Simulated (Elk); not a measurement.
# NaH (Fm-3m): optical spectra by all-electron TDDFT kernels and BSE, part 2 of 2

Aim: the absorption spectrum of NaH (Fm-3m) from independent particles, RPA, two TDDFT kernels and the Bethe-Salpeter equation.

Elk 11.2.3 (patched build); PBE with a scissors shift, linear response and BSE, all-electron APW+lo. Known limits of the many-body steps: not at the basis limit; coarse k mesh; bindings not settled in the k mesh.

So far. Step 8 (Adiabatic LDA kernel): ε(0) = 2.52, tallest peak 8.26 at 8.17 eV. Step 10 (BSE): ε(0) = 3.09, tallest peak 31.9 at 5.77 eV; lowest state 5.741 eV.

## Step 11: BSE, triplet (no exchange term)

Level of this step: Bethe-Salpeter equation on PBE with a scissors shift, all-electron APW+lo (Elk).

elk.in

```
tasks
  185
  186
  187

xctype
  20

rgkmax
  8.5

gmaxvr
  18.0

lmaxapw
  10

lmaxo
  8

nxlo
  2

lorbcnd
  .true.

autolinengy
  .true.

tshift
  .false.

ngridk
  4 4 4

vkloff
  0.05 0.15 0.25

nempty
  10

swidth
  0.00551

scissor
  0.09537

gmaxrf
  2.5

wplot
  325 100 0
  0.0 0.5988

optcomp
  1 1
  2 2
  3 3

nvbse
  3

ncbse
  3

hxbse
  .false.

sppath
  './'

avec
  -0.0000000000 4.5096833651 4.5096833651
  4.5096833651 -0.0000000000 4.5096833651
  4.5096833651 4.5096833651 -0.0000000000

atoms
  2
  'Na.in'
  1
  0.0000000000 0.0000000000 0.0000000000
  'H.in'
  1
  0.5000000000 0.5000000000 0.5000000000
```

Run with:

```sh
OMP_NUM_THREADS=4 elk > log
```

Numbers of over 12 decimals in the logs are rounded to 6 here.

Log:

```text
┌─────────────────────────────────┐
│ Elk code version 11.2.3 started │
└─────────────────────────────────┘

Info(readinput): the functional depends on the density's gradient
 muffin-tin radial points multiplied by    2.00000
 (not where nrmtscf is given)

┌────────────────────┐
│ Current task : 185 │
└────────────────────┘

Info(writehmlbse): setting up BSE Hamiltonian matrix
Info(hmldbse): 1 of 64 k-points
Info(hmldbse): 2 of 64 k-points
[... further progress lines ...]

Info(writehmlbse): BSE Hamiltonian matrix written to HMLBSE.OUT

┌────────────────────┐
│ Current task : 186 │
└────────────────────┘
Info(writeevbse): diagonalising the BSE Hamiltonian matrix

Info(writeevbse):
 BSE eigenvectors and eigenvalues written to EVBSE.OUT
 BSE eigenvalues written to EIGVAL_BSE.OUT

┌────────────────────┐
│ Current task : 187 │
└────────────────────┘

Info(dielectric_bse):
 dielectric tensor written to EPSILON_BSE_ij.OUT
 for components
  i = 1, j = 1
  i = 2, j = 2
  i = 3, j = 3

┌──────────────────┐
│ Elk code stopped │
└──────────────────┘
```

Elapsed: 17 s, on 4 threads of Arm Neoverse V1, shared host; peak memory 0.11 GiB; 66 s of CPU time.

The lowest triplet lies at 5.332 eV; without spin-orbit coupling triplets are dark, so no spectrum is read.

## Step 12: BSE, no direct term

elk.in: that of step 11 with these lines changed.

```diff
@@ -65,3 +65,3 @@
 
-hxbse
+hdbse
   .false.
```

Run with:

```sh
OMP_NUM_THREADS=4 elk > log
```

Log:

```text
┌─────────────────────────────────┐
│ Elk code version 11.2.3 started │
└─────────────────────────────────┘

Info(readinput): the functional depends on the density's gradient
 muffin-tin radial points multiplied by    2.00000
 (not where nrmtscf is given)

┌────────────────────┐
│ Current task : 185 │
└────────────────────┘

Info(writehmlbse): setting up BSE Hamiltonian matrix
Info(hmlxbse): 1 of 64 k-points
Info(hmlxbse): 3 of 64 k-points
[... further progress lines ...]

Info(writehmlbse): BSE Hamiltonian matrix written to HMLBSE.OUT

┌────────────────────┐
│ Current task : 186 │
└────────────────────┘
Info(writeevbse): diagonalising the BSE Hamiltonian matrix

Info(writeevbse):
 BSE eigenvectors and eigenvalues written to EVBSE.OUT
 BSE eigenvalues written to EIGVAL_BSE.OUT

┌────────────────────┐
│ Current task : 187 │
└────────────────────┘

Info(dielectric_bse):
 dielectric tensor written to EPSILON_BSE_ij.OUT
 for components
  i = 1, j = 1
  i = 2, j = 2
  i = 3, j = 3

┌──────────────────┐
│ Elk code stopped │
└──────────────────┘
```

Wall time 8.1 s (4 threads); peak memory 0.12 GiB; 39 s of CPU time.

ε(0) = 2.36, tallest peak 6.39 at 8.27 eV; lowest state 7.360 eV.

## Step 13: BSE, fewer transitions

elk.in: that of step 12 with these lines changed.

```diff
@@ -60,9 +60,6 @@
 nvbse
-  3
+  2
 
 ncbse
-  3
-
-hdbse
-  .false.
+  2
```

Run with:

```sh
OMP_NUM_THREADS=4 elk > log
```

Log:

```text
┌─────────────────────────────────┐
│ Elk code version 11.2.3 started │
└─────────────────────────────────┘

Info(readinput): the functional depends on the density's gradient
 muffin-tin radial points multiplied by    2.00000
 (not where nrmtscf is given)

┌────────────────────┐
│ Current task : 185 │
└────────────────────┘

Info(writehmlbse): setting up BSE Hamiltonian matrix
Info(hmlxbse): 1 of 64 k-points
Info(hmlxbse): 2 of 64 k-points
[... further progress lines ...]

Info(writehmlbse): BSE Hamiltonian matrix written to HMLBSE.OUT

┌────────────────────┐
│ Current task : 186 │
└────────────────────┘
Info(writeevbse): diagonalising the BSE Hamiltonian matrix

Info(writeevbse):
 BSE eigenvectors and eigenvalues written to EVBSE.OUT
 BSE eigenvalues written to EIGVAL_BSE.OUT

┌────────────────────┐
│ Current task : 187 │
└────────────────────┘

Info(dielectric_bse):
 dielectric tensor written to EPSILON_BSE_ij.OUT
 for components
  i = 1, j = 1
  i = 2, j = 2
  i = 3, j = 3

┌──────────────────┐
│ Elk code stopped │
└──────────────────┘
```

The job ended after 17 s (4 threads; peak memory 0.11 GiB; 75 s of CPU time).

ε(0) = 2.94, tallest peak 29.7 at 5.77 eV; lowest state 5.763 eV.

## Step 14: BSE, beyond Tamm-Dancoff

elk.in: that of step 13 with these lines changed.

```diff
@@ -60,6 +60,9 @@
 nvbse
-  2
+  3
 
 ncbse
-  2
+  3
+
+bsefull
+  .true.
```

Run with:

```sh
OMP_NUM_THREADS=4 elk > log
```

Log:

```text
┌─────────────────────────────────┐
│ Elk code version 11.2.3 started │
└─────────────────────────────────┘

Info(readinput): the functional depends on the density's gradient
 muffin-tin radial points multiplied by    2.00000
 (not where nrmtscf is given)

┌────────────────────┐
│ Current task : 185 │
└────────────────────┘

Info(writehmlbse): setting up BSE Hamiltonian matrix
Info(hmlxbse): 1 of 64 k-points
Info(hmlxbse): 2 of 64 k-points
[... further progress lines ...]

Info(writehmlbse): BSE Hamiltonian matrix written to HMLBSE.OUT

┌────────────────────┐
│ Current task : 186 │
└────────────────────┘
Info(writeevbse): diagonalising the BSE Hamiltonian matrix

Info(writeevbse):
 BSE eigenvectors and eigenvalues written to EVBSE.OUT
 BSE eigenvalues written to EIGVAL_BSE.OUT

┌────────────────────┐
│ Current task : 187 │
└────────────────────┘

Info(dielectric_bse):
 dielectric tensor written to EPSILON_BSE_ij.OUT
 for components
  i = 1, j = 1
  i = 2, j = 2
  i = 3, j = 3

┌──────────────────┐
│ Elk code stopped │
└──────────────────┘
```

Wall time 41 s (4 threads); peak memory 0.14 GiB.

ε(0) = 3.09, tallest peak 32.0 at 5.77 eV; lowest state 5.738 eV.

## Step 15: The spectra together

All on the shifted 4×4×4 mesh, broadened by 0.15 eV. Times are wall times on 4 threads of Arm Neoverse V1, shared host, good to a factor of about two. BSE times leave out the screening step.

```
                          level  ε(0)  tallest peak (eV)  height  lowest state (eV)  binding (eV)   time
          independent particles  2.54               8.12    8.53                  -             -    1 s
          RPA with local fields  2.37               8.22    6.45                  -             -  1.9 s
               bootstrap kernel  2.89               7.07    24.2                  -             -    2 s
           adiabatic LDA kernel  2.52               8.17    8.26                  -             -  2.6 s
                            BSE  3.09               5.77    31.9              5.741         1.605   25 s
BSE, triplet (no exchange term)     -                  -       -              5.332         2.014   17 s
            BSE, no direct term  2.36               8.27    6.39              7.360        -0.014  8.1 s
         BSE, fewer transitions  2.94               5.77    29.7              5.763         1.584   17 s
       BSE, beyond Tamm-Dancoff  3.09               5.77    32.0              5.738         1.608   41 s
```

## Step 16: Results

| Quantity | Value |
| --- | --- |
| PBE gap | 3.82 eV |
| TB09 gap | 6.76 eV |
| lowest exciton, BSE | 5.74 eV (not settled in the k mesh) |
| kernel nearest to BSE | bootstrap kernel |

In words: Judged by the weight under ε₂ up to 1 eV above the direct gap, bootstrap kernel comes nearest to BSE (87 % of it); the others hold 47 % (independent particles), 45 % (adiabatic LDA kernel) and 34 % (RPA with local fields). BSE puts the lowest exciton at 5.74 eV, 1.60 eV under the least direct gap on this mesh; one mesh cell's Coulomb term is 1.44 eV, so the binding is not shown settled. Local fields lower ε(0) from 2.54 to 2.37. BSE gives 3.09 from its narrow window of bands, against 2.36 without the direct term. The variant «triplet (no exchange term)» moves the lowest state by −0.409 eV. The variant «no direct term» moves the lowest state by +1.619 eV. The variant «fewer transitions» moves the lowest state by +0.021 eV. The variant «beyond Tamm-Dancoff» moves the lowest state by −0.003 eV. The mesh is coarse, so peak shapes are jagged and only trends between levels carry over. The shifted mesh breaks the symmetry, so axes that should agree can differ.

[Paths, hosts, dates, memory and timing lines, banners, echoed tables and standing remarks are left out of the program output.]

[Logs are printed without paths, hosts, clocks, repeated set-up lines and the standing remarks that a program may print on its own settings, such as how far it seeks lower states.]

[Runs of the session that timed out or met a known fault of the program may be left out.]

[Hosts, paths, dates, database ids (printed as entryN), source tags and the programs' standing remarks are cut or masked in the printed files.]
